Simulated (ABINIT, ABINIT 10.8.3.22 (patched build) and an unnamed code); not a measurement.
# K2S (Fm-3m): Bethe-Salpeter spectra with ABINIT

Wanted: excitons and ε₂ of K2S (Fm-3m), with cost.

Calculated with ABINIT 10.8.3.22 (patched build) and the unnamed code; PBE and many-body steps on it, plane waves.

**1. The structure**

It takes space group Fm-3m (No. 225, cubic). Conventional cell: a = 7.391 Å, b = 7.391 Å, c = 7.391 Å, α = 90.00°, β = 90.00°, γ = 90.00°. Nearest to K lie 4 S at 3.20 Å. S has 8 K at 3.20 Å nearest. Farther neighbours and most contacts between anions are not listed.

Coordinates:

```cif
data_structure
_symmetry_space_group_name_H-M 'P 1'
_symmetry_Int_Tables_number 1
_cell_length_a 5.2262
_cell_length_b 5.2262
_cell_length_c 5.2262
_cell_angle_alpha 60.000
_cell_angle_beta 60.000
_cell_angle_gamma 60.000
_cell_volume 100.94
loop_
_atom_site_label
_atom_site_type_symbol
_atom_site_fract_x
_atom_site_fract_y
_atom_site_fract_z
_atom_site_occupancy
K1 K 0.25000 0.25000 0.25000 1
K2 K 0.75000 0.75000 0.75000 1
S3 S 0.00000 0.00000 0.00000 1
```

The cell and positions come from the Crystallography Open Database and are kept as given unless a step says otherwise.

**2. Empty states on the mesh, 2×2×2 mesh, 67 bands**

This step: ABINIT 10.8.3.22 (patched build); DFT, PBE, plane waves, norm-conserving pseudopotentials.

The sums over transitions need many empty states on a uniform mesh; this step solves for them.

File run.abi:

```
acell 3*1.0 Angstrom
rprim 
  -0.000000000000 3.695500000000 3.695500000000
  3.695500000000 -0.000000000000 3.695500000000
  3.695500000000 3.695500000000 -0.000000000000
ntypat 2
znucl 19 16
natom 3
typat 1 1 2
xred 
  0.250000000000 0.250000000000 0.250000000000
  0.750000000000 0.750000000000 0.750000000000
  0.000000000000 0.000000000000 0.000000000000
pp_dirpath "pseudos"
pseudos "K.upf, S.upf"
ecut 33
ngkpt 2 2 2
nshiftk 1
shiftk 0 0 0
kptopt 1
chksymbreak 0
iscf -2
irdden 1
istwfk *1
nband 67
nbdbuf 6
tolwfr 1e-09
nstep 60
prtvol 0
indata_prefix "in"
outdata_prefix "out"
tmpdata_prefix "tmp"
```

Command:

```
$ abinit run.abi > log
```

Numbers of over 12 decimals in the logs are rounded to 6 here.

What it wrote:

```text
.Version 10.8.3.22 of ABINIT. v10.8.2 released Aug 2026.

 Symmetries : space group Fm -3 m (#225); Bravais cF (face-center cubic)
[... echo of the input left out ...]
== DATASET  1 ==================================================================
-   mpi_nproc: 1, omp_nthreads: -1 (-1 if OMP is not activated)

--- !DatasetInfo
iteration_state: {dtset: 1, }
dimensions: {natom: 3, nkpt: 3, mband: 67, nsppol: 1, nspinor: 1, nspden: 1, mpw: 6218, }
cutoff_energies: {ecut:  33.0, pawecutdg:  -1.0, }
[...]
1.02602    1.02602    1.03589    1.03589    1.03589    1.04279    1.04279    1.04279
   1.07271    1.07640    1.07640    1.07640    1.10517    1.19596    1.19596    1.19596
   1.23358    1.23366    1.23423
 prteigrs : prtvol=0 or 1, do not print more k-points.

== END DATASET(S) ==============================================================
================================================================================

 -outvars: echo values of variables after computation  --------
            nband          67
             nkpt           3
          spgroup         225
 [... the other variables as echoed above ...]

 Calculation completed.
```

It took 32 s on 1 MPI rank of Arm Neoverse V1, shared host; peak memory 0.09 GiB.

Numbers from this step:

```yaml
gap: 2.395 eV
k_of_the_valence_top: 0.5, 0.5, 0
k_of_the_conduction_bottom: 0, 0, 0
least_direct_gap: 2.597 eV
k_points_computed: 3
lowest_point_of_the_top_converged_band_above_the_valence_top: 28.39 eV
```

On this mesh the gap is 2.395 eV.

The density comes from a self-consistent run that is not shown.

**3. Screening, 2×2×2 mesh, 61 bands, screening to 98 eV**

The RPA dielectric matrix is built and inverted for each q.

This step: RPA screening on PBE, plane waves, norm-conserving pseudopotentials.

run.abi, as its differences from that of step 2:

```diff
@@ -21,10 +21,11 @@
 chksymbreak 0
-iscf -2
-irdden 1
 istwfk *1
-nband 67
-nbdbuf 6
-tolwfr 1e-09
-nstep 60
-prtvol 0
+occopt 1
+irdwfk 1
+optdriver 3
+nband 61
+ecuteps 3.6
+inclvkb 2
+awtr 1
+symchi 1
 indata_prefix "in"
```

Command:

```
$ abinit run.abi > log
```

What it wrote:

```text
.Version 10.8.3.22 of ABINIT. v10.8.2 released Aug 2026.

 Symmetries : space group Fm -3 m (#225); Bravais cF (face-center cubic)
[... echo of the input left out ...]
== DATASET  1 ==================================================================
-   mpi_nproc: 1, omp_nthreads: -1 (-1 if OMP is not activated)

--- !DatasetInfo
iteration_state: {dtset: 1, }
dimensions: {natom: 3, nkpt: 3, mband: 61, nsppol: 1, nspinor: 1, nspden: 1, mpw: 6218, }
cutoff_energies: {ecut:  33.0, pawecutdg:  -1.0, }
[...]
--------------------------------------------------------------------------------
[... chi0 elements left out ...]
 For q-point:  0.000010 0.000020 0.000030
  dielectric constant =   3.4008
  dielectric constant without local fields =   4.1708

  Average fulfillment of the sum rule on Im[epsilon] for q-point    1 :     52.21  [%]
[... wings left out ...]
  q-point number  2        q = ( 0.500000, 0.000000, 0.000000) [r.l.u.]
--------------------------------------------------------------------------------
[... chi0 elements left out ...]
  Average fulfillment of the sum rule on Im[epsilon] for q-point    2 :     60.85  [%]

 [... 1 further q-points ...]
```

The job ended after 11 s (1 MPI rank; peak memory 0.25 GiB).

Numbers from this step:

```yaml
eps_infinity_with_local_fields_on_this_mesh_along_the_program_s_q_direction: 3.401
the_same_without_local_fields: 4.171
plasma_frequency: 18.11 eV
plane_waves_in_the_screening_matrix: 229
```

Local fields lower ε∞ by 18 %. On a Γ-centred mesh this coarse the value itself is usually too large, while a short band sum pulls it down.

**4. Self-energy, 2×2×2 mesh, 61 bands, screening to 98 eV**

The self-energy is evaluated for the states that the input lists, and the levels follow from it, in one-shot runs by the linearised quasiparticle equation.

This step: G0W0 on PBE, plane waves, norm-conserving pseudopotentials.

run.abi, as its differences from that of step 3:

```diff
@@ -24,8 +24,17 @@
 irdwfk 1
-optdriver 3
+optdriver 4
 nband 61
+gwcalctyp 0
+ecutsigx 33
+symsigma 1
+nkptgw 2
+kptgw 
+  0.5000000000 0.5000000000 0.0000000000
+  0.0000000000 0.0000000000 0.0000000000
+bdgw 
+  11 14
+  10 15
 ecuteps 3.6
-inclvkb 2
-awtr 1
-symchi 1
+irdscr 1
+ppmodel 1
 indata_prefix "in"
```

Command:

```
$ abinit run.abi > log
```

What it wrote:

```text
.Version 10.8.3.22 of ABINIT. v10.8.2 released Aug 2026.

 Symmetries : space group Fm -3 m (#225); Bravais cF (face-center cubic)
[... echo of the input left out ...]
== DATASET  1 ==================================================================
-   mpi_nproc: 1, omp_nthreads: -1 (-1 if OMP is not activated)

--- !DatasetInfo
iteration_state: {dtset: 1, }
dimensions: {natom: 3, nkpt: 3, mband: 61, nsppol: 1, nspinor: 1, nspden: 1, mpw: 6218, }
cutoff_energies: {ecut:  33.0, pawecutdg:  -1.0, }
[...]
Band     E0 <VxcDFT>   SigX SigC(E0)      Z dSigC/dE  Sig(E)    E-E0       E
[...]
14   7.147  -8.988  -4.067  -2.737   0.838  -0.193  -7.158   1.830   8.977
       15   7.147  -8.988  -4.067  -2.737   0.838  -0.193  -7.158   1.830   8.977

== END DATASET(S) ==============================================================
================================================================================

 -outvars: echo values of variables after computation  --------
           etotal      0.0000000000E+00
            nband          61
             nkpt           3
          spgroup         225
 [... the other variables as echoed above ...]

 Calculation completed.
```

Elapsed: 9.5 s, on 1 MPI rank; peak memory 0.27 GiB.

This step gave:

| Quantity | Value |
| --- | --- |
| G0W0 gap on the points computed | 3.711 eV |
| starting gap on the mesh | 2.395 eV |
| k of the valence top | 0.5, 0.5, 0 |
| k of the conduction bottom | 0, 0, 0 |
| least direct G0W0 gap on the computed points | 3.903 eV |

The gap on the mesh goes from 2.40 eV to 3.71 eV, a correction of +1.32 eV.

The gap opens by 1.316 eV; the next steps shift the empty bands rigidly by 1.316 eV.

**5. Excitons**

Light makes an electron and a hole together. The Bethe-Salpeter equation adds their screened attraction and their exchange, in a window of bands around the gap.

This step: Bethe-Salpeter equation on PBE with a scissors shift, plane waves, norm-conserving pseudopotentials.

run.abi, as its differences from that of step 4:

```diff
@@ -24,17 +24,17 @@
 irdwfk 1
-optdriver 4
-nband 61
-gwcalctyp 0
-ecutsigx 33
-symsigma 1
-nkptgw 2
-kptgw 
-  0.5000000000 0.5000000000 0.0000000000
-  0.0000000000 0.0000000000 0.0000000000
-bdgw 
-  11 14
-  10 15
+optdriver 99
+bs_calctype 1
+mbpt_sciss 1.316 eV
+bs_loband 10
+nband 16
+bs_exchange_term 1
+bs_coulomb_term 11
+bs_coupling 0
+bs_algorithm 1
+bs_freq_mesh 0 10 0.1 eV
+zcut 0.15 eV
 ecuteps 3.6
+ecutwfn 16.5
+inclvkb 2
 irdscr 1
-ppmodel 1
 indata_prefix "in"
```

Command:

```
$ abinit run.abi > log
```

What it wrote:

```text
.Version 10.8.3.22 of ABINIT. v10.8.2 released Aug 2026.

 Symmetries : space group Fm -3 m (#225); Bravais cF (face-center cubic)
[... echo of the input left out ...]
== DATASET  1 ==================================================================
-   mpi_nproc: 1, omp_nthreads: -1 (-1 if OMP is not activated)

--- !DatasetInfo
iteration_state: {dtset: 1, }
dimensions: {natom: 3, nkpt: 3, mband: 16, nsppol: 1, nspinor: 1, nspden: 1, mpw: 2200, }
cutoff_energies: {ecut:  16.5, pawecutdg:  -1.0, }
electrons: {nelect:   2.40000000E+01, charge:   0.00000000E+00, occopt:   1.00000000E+00, tsmear:   1.00000000E-02, }

 Exciton: Calculation of dielectric properties by solving the Bethe-Salpeter equation
 in frequency domain and reciprocal space on a transitions basis set.
 Based on a program developed by L. Reining, V. Olevano, F. Sottile,
 S. Albrecht, and G. Onida. Incorporated in ABINIT by M. Giantomassi.

.Using double precision arithmetic ; gwpc =  8

[... cell and pseudopotentials left out ...]
--------------------------------------------------------------------------------

 ==== K-mesh for the wavefunctions ====
 Number of points in the irreducible wedge :     3
[... list of points left out ...]
 Together with 48 symmetry operations and time-reversal symmetry
 yields     8 points in the full Brillouin Zone.

 ==== Q-mesh for the screening function ====
 Number of points in the irreducible wedge :     3
[... list of points left out ...]
 Together with 48 symmetry operations and time-reversal symmetry
 yields     8 points in the full Brillouin Zone.

 vcoul_init : cutoff-mode = AUXILIARY_FUNCTION
 q-points for optical limit:   1
     1)      0.000010    0.000020    0.000030
 setmesh: FFT mesh size selected  =    27x   27x   27
          total number of points  =        19683

 ==== Fundamental parameters for the solution of the Bethe-Salpeter equation: ====
 Algorithm: Direct diagonalization.
 Dimension of the v, W matrices,  npweps  = 229
 Cutoff for the wavefunctions,    npwwfn  = 2133
 Number of k-points in the IBZ,   nkibz   = 3
 Highest empty band included,     nband   = 16
 === Spin UP ===
 Number of resonant transitions          96
 Lowest occupied state                   10
 Highest occupied state                  12
 Lowest unoccupied state                 13
 Highest unoccupied state                16
 Minimum frequency [eV]           Emin    =   0.00
 Maximum frequency [eV]           Emax    =  10.00
 Frequency step [eV]              dE      =   0.10
 Lorentzian broadening [eV]       eta     =   0.15
 RPA L0 with KS energies and KS wavefunctions
 Scissors operator energy [eV] =          1.32
 Local fields effects (v term) included
 Excitonic effects (W term) included
 Full W_GG' included
 W is read from an external SCR file
 Resonant-only calculation (Hermitian case)

 Calculating epsilon_Macro(q-->0,w), along the following directions:
 q = (  1.283399  0.000000  0.000000) [r.l.u.]
 q = (  0.000000  1.283399  0.000000) [r.l.u.]
 q = (  0.000000  0.000000  1.283399) [r.l.u.]
 q = (  0.000000  1.111456  1.111456) [r.l.u.]
 q = (  1.111456  0.000000  1.111456) [r.l.u.]
 q = (  1.111456  1.111456  0.000000) [r.l.u.]
 Number of electrons calculated from density =   23.9958; Expected =   24.0000
 average of density, n =  0.035228
 r_s =    1.8924
 omega_plasma =   18.1051 [eV]

. Writing resonant excitonic Hamiltonian on file out_BSR; file size=   0.00 [Gb].
 Direct diagonalization of the resonant excitonic Hamiltonian, Matrix size= 96
. Using LAPACK sequential version.
 Excitonic eigenvalues in eV up to n=   32
   2.82139   2.82370   2.82370   3.67276   3.74976   3.75042   3.80070   3.80076
   3.84109   4.57254   4.57319   4.58558   4.92614   4.93862   4.97827   4.98564
   4.99485   5.15170   5.15714   5.16213   5.24283   5.25810   5.26074   5.26773
   5.34768   5.34792   5.40153   5.42896   5.57552   5.57568   5.58385   5.59867

 First excitonic eigenvalue=    2.82 [eV]
 Last  excitonic eigenvalue=    8.84 [eV]

 GW  direct gap       3.91  0.00 [eV]
 EXC direct gap       2.82  0.00 [eV]
 EXC binding energy   1.09  0.00 [eV]

 Excitonic eigenvalues up to the GW energy gap [eV]
  1 (  2.82  0.00)
  2 (  2.82  0.00)
  3 (  2.82  0.00)
  4 (  3.67  0.00)
  5 (  3.75  0.00)
  6 (  3.75  0.00)
  7 (  3.80  0.00)
  8 (  3.80  0.00)
  9 (  3.84  0.00)

 Macroscopic dielectric function:
 omega [eV] <KS_RPA_nlf>  <GW_RPA_nlf>  <BSE>
   0.0000   3.1404   0.0000   2.5895   0.0000   3.1042   0.0000
   0.1000   3.1422   0.0053   2.5901   0.0019   3.1058   0.0050
   0.2000   3.1475   0.0107   2.5920   0.0037   3.1108   0.0100
   0.3000   3.1563   0.0162   2.5951   0.0056   3.1190   0.0151
   0.4000   3.1689   0.0220   2.5995   0.0076   3.1307   0.0204
   0.5000   3.1854   0.0281   2.6052   0.0096   3.1461   0.0260
   0.6000   3.2061   0.0347   2.6122   0.0116   3.1652   0.0320
   0.7000   3.2312   0.0418   2.6206   0.0137   3.1884   0.0384
   0.8000   3.2612   0.0496   2.6304   0.0159   3.2160   0.0454
   0.9000   3.2966   0.0584   2.6417   0.0182   3.2484   0.0532

 Writing KS-RPA macroscopic dielectric function without local fields to file: out_RPA_NLF_MDF
 Writing GW-RPA macroscopic dielectric function without local fields to file: out_GW_NLF_MDF
 Writing EXC Macroscopic dielectric function to file: out_EXC_MDF

== END DATASET(S) ==============================================================
================================================================================

 -outvars: echo values of variables after computation  --------
           etotal      0.0000000000E+00
            nband          16
             nkpt           3
          spgroup         225
 [... the other variables as echoed above ...]

 Calculation completed.
```

Run time: 3.9 s. Hardware: 1 MPI rank; peak memory 0.11 GiB.

This step gave:

| Property | Result |
| --- | --- |
| direct gap of the transition levels | 3.912 eV |
| transitions in the window | 96 |
| first strong exciton (over a fiftieth of the strongest listed) | 2.821 eV |
| lowest state | 2.821 eV |
| binding of the lowest state below the direct gap | 1.091 eV |
| Coulomb term of one mesh cell | 1.291 eV |

The binding is 0.84 times the screened Coulomb term of one mesh cell (1.29 eV), so it is not shown settled.

The lowest state lies at 2.821 eV, 1.091 eV under the direct gap.

Lines within 3 meV are set at the lowest of them, and the highest group, which the list may cut short, is left out. Exciton lines, with heights relative to the strongest:

| position (eV) | lines merged | oscillator strength, relative |
| --- | --- | --- |
| 2.821 | 3 | 100 |
| 3.673 | 1 | 0.0 |
| 3.750 | 2 | 3.2 |
| 3.801 | 2 | 4.5 |
| 3.841 | 1 | 3.1 |
| 4.572 | 2 | 17 |
| 4.586 | 1 | 6.0 |
| 4.926 | 1 | 0.2 |
| 4.939 | 1 | 0.1 |
| 4.978 | 1 | 0.2 |

The ε₂ has structure finer than the step of the table below, so its rows give means over 0.25 eV, whole bins alone (the curve runs from 0 to 10 eV). Peaks (eV: height): BSE 2.800: 9.23, 5.300: 7.65, 5.900: 6.19; no electron-hole interaction 3.900: 7.18, 5.600: 3.25, 6.500: 9.35; Kohn-Sham, no shift 2.600: 7.22, 4.300: 3.16, 5.100: 9.61.

Mean over the three Cartesian directions of q; broadening 0.15 eV; transition window only. Limits: finite bands, cutoff and mesh; coarse k mesh; exciton not shown settled in the k mesh. The ε₂ by photon energy; means over each step:

| photon energy (eV) | BSE | no electron-hole interaction | Kohn-Sham, no shift |
| --- | --- | --- | --- |
| 0.25 | 0.0126 | 0.00468 | 0.0135 |
| 0.50 | 0.0262 | 0.00960 | 0.0283 |
| 0.75 | 0.0421 | 0.0148 | 0.0460 |
| 1.00 | 0.0623 | 0.0207 | 0.0690 |
| 1.25 | 0.0899 | 0.0275 | 0.102 |
| 1.50 | 0.132 | 0.0357 | 0.156 |
| 1.75 | 0.201 | 0.0459 | 0.256 |
| 2.00 | 0.339 | 0.0595 | 0.498 |
| 2.25 | 0.680 | 0.0782 | 1.36 |
| 2.50 | 2.02 | 0.106 | 4.85 |
| 2.75 | 6.79 | 0.151 | 3.98 |
| 3.00 | 4.57 | 0.233 | 1.21 |
| 3.25 | 1.31 | 0.417 | 0.931 |
| 3.50 | 0.834 | 1.01 | 1.52 |
| 3.75 | 1.17 | 3.77 | 1.01 |
| 4.00 | 0.876 | 5.02 | 1.27 |
| 4.25 | 0.883 | 1.56 | 2.66 |
| 4.50 | 2.03 | 0.889 | 1.74 |
| 4.75 | 1.92 | 1.42 | 2.05 |
| 5.00 | 2.65 | 1.18 | 6.30 |
| 5.25 | 6.28 | 1.04 | 8.17 |
| 5.50 | 4.49 | 2.42 | 4.43 |
| 5.75 | 4.49 | 2.06 | 4.04 |
| 6.00 | 4.71 | 1.73 | 2.99 |
| 6.25 | 2.15 | 4.77 | 1.41 |
| 6.50 | 1.28 | 8.63 | 1.21 |
| 6.75 | 1.60 | 5.20 | 0.498 |
| 7.00 | 1.01 | 3.95 | 0.254 |
| 7.25 | 0.367 | 3.56 | 0.167 |
| 7.50 | 0.202 | 1.58 | 0.121 |
| 7.75 | 0.136 | 1.33 | 0.0935 |
| 8.00 | 0.100 | 0.647 | 0.0747 |
| 8.25 | 0.0778 | 0.294 | 0.0612 |
| 8.50 | 0.0627 | 0.186 | 0.0511 |
| 8.75 | 0.0520 | 0.133 | 0.0434 |
| 9.00 | 0.0438 | 0.101 | 0.0373 |
| 9.25 | 0.0373 | 0.0804 | 0.0324 |
| 9.50 | 0.0323 | 0.0657 | 0.0284 |
| 9.75 | 0.0282 | 0.0548 | 0.0251 |

**6. Triplet (no exchange term)**

run.abi, as its differences from that of step 5:

```diff
@@ -28,4 +28,4 @@
 bs_loband 10
-nband 16
-bs_exchange_term 1
+nband 14
+bs_exchange_term 0
 bs_coulomb_term 11
@@ -33,3 +33,3 @@
 bs_algorithm 1
-bs_freq_mesh 0 10 0.1 eV
+bs_freq_mesh 0 8 0.05 eV
 zcut 0.15 eV
```

Command:

```
$ abinit run.abi > log
```

What it wrote:

```text
.Version 10.8.3.22 of ABINIT. v10.8.2 released Aug 2026.

 Symmetries : space group Fm -3 m (#225); Bravais cF (face-center cubic)
[... echo of the input left out ...]
== DATASET  1 ==================================================================
-   mpi_nproc: 1, omp_nthreads: -1 (-1 if OMP is not activated)

--- !DatasetInfo
iteration_state: {dtset: 1, }
dimensions: {natom: 3, nkpt: 3, mband: 14, nsppol: 1, nspinor: 1, nspden: 1, mpw: 2200, }
cutoff_energies: {ecut:  16.5, pawecutdg:  -1.0, }
electrons: {nelect:   2.40000000E+01, charge:   0.00000000E+00, occopt:   1.00000000E+00, tsmear:   1.00000000E-02, }

 Exciton: Calculation of dielectric properties by solving the Bethe-Salpeter equation
 in frequency domain and reciprocal space on a transitions basis set.
 Based on a program developed by L. Reining, V. Olevano, F. Sottile,
 S. Albrecht, and G. Onida. Incorporated in ABINIT by M. Giantomassi.

.Using double precision arithmetic ; gwpc =  8

[... cell and pseudopotentials left out ...]
--------------------------------------------------------------------------------

 ==== K-mesh for the wavefunctions ====
 Number of points in the irreducible wedge :     3
[... list of points left out ...]
 Together with 48 symmetry operations and time-reversal symmetry
 yields     8 points in the full Brillouin Zone.

 ==== Q-mesh for the screening function ====
 Number of points in the irreducible wedge :     3
[... list of points left out ...]
 Together with 48 symmetry operations and time-reversal symmetry
 yields     8 points in the full Brillouin Zone.

 vcoul_init : cutoff-mode = AUXILIARY_FUNCTION
 q-points for optical limit:   1
     1)      0.000010    0.000020    0.000030
 setmesh: FFT mesh size selected  =    27x   27x   27
[...]
average of density, n =  0.035228
 r_s =    1.8924
 omega_plasma =   18.1051 [eV]

. Writing resonant excitonic Hamiltonian on file out_BSR; file size=   0.00 [Gb].
 Direct diagonalization of the resonant excitonic Hamiltonian, Matrix size= 48
. Using LAPACK sequential version.
 Excitonic eigenvalues in eV up to n=   32
   2.73855   2.74182   2.74195   3.73824   3.75200   3.75220   3.77953   3.78056
   3.80832   4.50544   4.51447   4.51735   4.87357   4.87480   5.00144   5.00201
   5.00768   5.11472   5.12029   5.12970   5.14304   5.15792   5.16866   5.23656
   5.30184   5.30372   5.33099   5.41255   5.43601   5.50015   5.50630   5.50719

 First excitonic eigenvalue=    2.74 [eV]
 Last  excitonic eigenvalue=    6.41 [eV]

 GW  direct gap       3.91  0.00 [eV]
 EXC direct gap       2.74  0.00 [eV]
 EXC binding energy   1.17  0.00 [eV]

 Excitonic eigenvalues up to the GW energy gap [eV]
  1 (  2.74  0.00)
  2 (  2.74  0.00)
  3 (  2.74  0.00)
[...]
8 (  3.78  0.00)
  9 (  3.81  0.00)

 Macroscopic dielectric function:
 omega [eV] <KS_RPA_nlf>  <GW_RPA_nlf>  <BSE>
   0.0000   2.9040   0.0000   2.3957   0.0000   2.9832   0.0000
   0.0500   2.9044   0.0026   2.3958   0.0009   2.9836   0.0028
   0.1000   2.9057   0.0051   2.3963   0.0018   2.9850   0.0055
[...]
0.4000   2.9314   0.0212   2.4051   0.0071   3.0128   0.0228
   0.4500   2.9389   0.0241   2.4076   0.0081   3.0208   0.0260

 Writing KS-RPA macroscopic dielectric function without local fields to file: out_RPA_NLF_MDF
 Writing GW-RPA macroscopic dielectric function without local fields to file: out_GW_NLF_MDF
 Writing EXC Macroscopic dielectric function to file: out_EXC_MDF

== END DATASET(S) ==============================================================
================================================================================

 -outvars: echo values of variables after computation  --------
           etotal      0.0000000000E+00
            nband          14
             nkpt           3
          spgroup         225
 [... the other variables as echoed above ...]

 Calculation completed.
```

Run time: 2.8 s. Hardware: 1 MPI rank; peak memory 0.11 GiB.

The lowest triplet lies at 2.739 eV; without spin-orbit coupling triplets are dark, so no spectrum is read.

(Continued in part 2 of 3.)

[Paths, hosts, dates, memory and timing lines, banners, echoed tables and standing remarks are left out of the program output.]

[Logs are printed without paths, hosts, clocks, repeated set-up lines and the standing remarks that a program may print on its own settings, such as how far it seeks lower states.]

[Runs of the session that timed out or met a known fault of the program may be left out.]

[Hosts, paths, dates, database ids (printed as entryN), source tags and the programs' standing remarks are cut or masked in the printed files.]

[G0W0 gaps are taken among the corrected bands and points alone; a level outside them can change the order at an edge.]

[Where the unnamed code stands beside ABINIT at settings called matched, ABINIT's density can come from a denser mesh and the files from another edition; pairs whose starting gaps differed by over 0.03 eV were left out, so agreement reads better than it is.]
